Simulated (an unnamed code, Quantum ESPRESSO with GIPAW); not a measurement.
# Ba2Sr2H16O12: predicting 17O, 137Ba and 1H parameters site by site

The structure was built from a prototype and need not be the compound's stable phase.

The model is Ba2Sr2H16O12, made from SrH4O3: 2 of 4 Sr replaced by Ba at random, relaxed by DFT.

```xyz
32
Lattice="7.5661 -0.0001 0.0015 -0.0001 6.7524 -0.0207 -0.0014 -0.0191 6.2505" Properties=species:S:1:pos:R:3 pbc="T T T"
Ba    3.7822    5.0997    2.2323
Ba   -0.0008    5.0999    2.2313
Sr    7.5650    1.7097    3.9840
Sr    3.7819    1.7096    3.9837
H     1.8911    0.8301    1.9597
H     5.6738    0.8299    1.9603
H     1.8907    4.0474    4.3931
H     5.6733    4.0469    4.3938
H     1.8896    0.6975    6.0464
H     5.6728    0.6979    6.0470
H     1.8911    3.9676    0.0516
H     5.6743    3.9669    0.0526
H     3.0044    2.1508    0.7605
H     6.7877    2.1509    0.7612
H     0.7777    2.1509    0.7599
H     4.5605    2.1510    0.7609
H     0.7781    5.5744    5.4541
H     4.5615    5.5739    5.4549
H     3.0021    5.5743    5.4545
H     6.7849    5.5741    5.4552
O     1.8907    0.3257    2.7916
O     5.6737    0.3256    2.7921
O     1.8905    3.5613    3.5484
O     5.6736    3.5613    3.5489
O     1.8899    1.6608    5.9129
O     5.6730    1.6612    5.9136
O     1.8913    4.9324    0.1829
O     5.6743    4.9317    0.1837
O     7.5657    2.4212    1.3527
O     3.7823    2.4213    1.3521
O     3.7820    5.9802    4.9499
O    -0.0015    5.9803    4.9491
```

Atoms are numbered through the whole cell, in this order.

| atom | surroundings | further | mean bond (Å) |
| --- | --- | --- | --- |
| Ba1 (×2) | Ba[8] | nearest cations 2 Ba, 2 Sr | 2.798 |
| H5 (×2) | H of hydroxide | next anion at 2.45 Å | 0.973 |
| H7 (×2) | H of hydroxide | next anion at 2.22 Å | 0.974 |
| H9 (×2) | H of hydroxide | next anion at 2.57 Å | 0.972 |
| H11 (×2) | H of hydroxide | next anion at 2.32 Å | 0.974 |
| H13 (×4) | H of water | next anion at 1.63 Å | 1.014 |
| H17 (×4) | H of water | next anion at 1.62 Å | 1.014 |
| O21 (×2) | O bound to Ba2HSr2 | - | 2.362 |
| O23 (×2) | O bound to Ba2HSr2 | - | 2.376 |
| O25 (×2) | O bound to HSr2 | - | 2.126 |
| O27 (×2) | O bound to Ba2H | - | 2.187 |
| O29 (×2) | O bound to BaH2Sr | - | 1.893 |
| O31 (×2) | O bound to BaH2Sr | - | 1.889 |

Estimate the calculated NMR parameters of the sites listed (PBE; shieldings by GIPAW, field gradients by a separate PAW run).

σ_iso holds no macroscopic shape term. C_Q is for 17O, 137Ba and 2H.

| atom | σ_iso (ppm) | span (ppm) | C_Q (MHz) | η_Q |
| --- | --- | --- | --- | --- |
| Ba1 (×2) | 4901 | 184 | 41.2 | 0.02 |
| H5 (×2) | 20.89 | 10.0 | 0.301 | 0.00 |
| H7 (×2) | 20.36 | 12.5 | 0.293 | 0.00 |
| H9 (×2) | 21.42 | 12.5 | 0.301 | 0.01 |
| H11 (×2) | 20.29 | 13.2 | 0.293 | 0.02 |
| H13 (×4) | 12.48 | 33.8 | 0.167 | 0.12 |
| H17 (×4) | 12.37 | 33.9 | 0.167 | 0.12 |
| O21 (×2) | 121.3 | 184.5 | -8.16 | 0.02 |
| O23 (×2) | 120.8 | 197.4 | -7.94 | 0.10 |
| O25 (×2) | 175.8 | 99.2 | -8.03 | 0.08 |
| O27 (×2) | 153.3 | 129.7 | -8.04 | 0.10 |
| O29 (×2) | 199.6 | 23.4 | 6.80 | 0.77 |
| O31 (×2) | 203.0 | 25.8 | 6.72 | 0.79 |

The shorter a proton's hydrogen bond, the less it is shielded (correlation +0.99 over 16 atoms). The arrangement drawn keeps symmetry (space group Pm), so this is one ordered variant and shows little of real disorder. The run imposed no symmetry, so it holds only roughly: small differences between like sites, and small couplings on sites of high symmetry, are numerical noise. In tests on four oxide crystals this set-up gave field gradients 4 to 9 % above those of a second PAW code at oxygen, and 6 % below at Al in corundum. Spin-orbit coupling is missing, which matters for the heavy atoms and their light neighbours. Semilocal functionals place the empty d states of Ba and Sr too low, which deshields neighbouring O and F too much. Shieldings of H without the shape term lie 8.3 ppm below those of a spherical sample. Hydrogen's values are less sure: it is a fixed classical nucleus here, and the bulk susceptibility matters on its narrow scale. The k mesh (2×2×2, shifted) is coarse and was not converged for this cell.

Wall times in the study that this comes from, which may hold more runs than are used here (PBE, BaSrH8O6, 32 atoms), on shared hosts:

| program | run | k-mesh | cutoff | hardware | wall time |
| --- | --- | --- | --- | --- | --- |
| unnamed code | SCF and fields at the nuclei | 3×3×3 | 420 eV | 4 threads of Arm Neoverse V1 | 28 s |

Each time is that of one step. Some steps read the files of earlier runs, which need not all be listed here.

[Logs are printed without paths, hosts, clocks, repeated set-up lines and the standing remarks that a program may print on its own settings, such as how far it seeks lower states.]

[Hosts, paths, dates, database ids (printed as entryN), source tags and the programs' standing remarks are cut or masked in the printed files.]

[Where a shifted k mesh is named, it is that of the shielding runs; field gradients and relaxations by the unnamed code can have run on the unshifted mesh.]

[This study's Quantum ESPRESSO runs used a patched development version (8.0dev).]
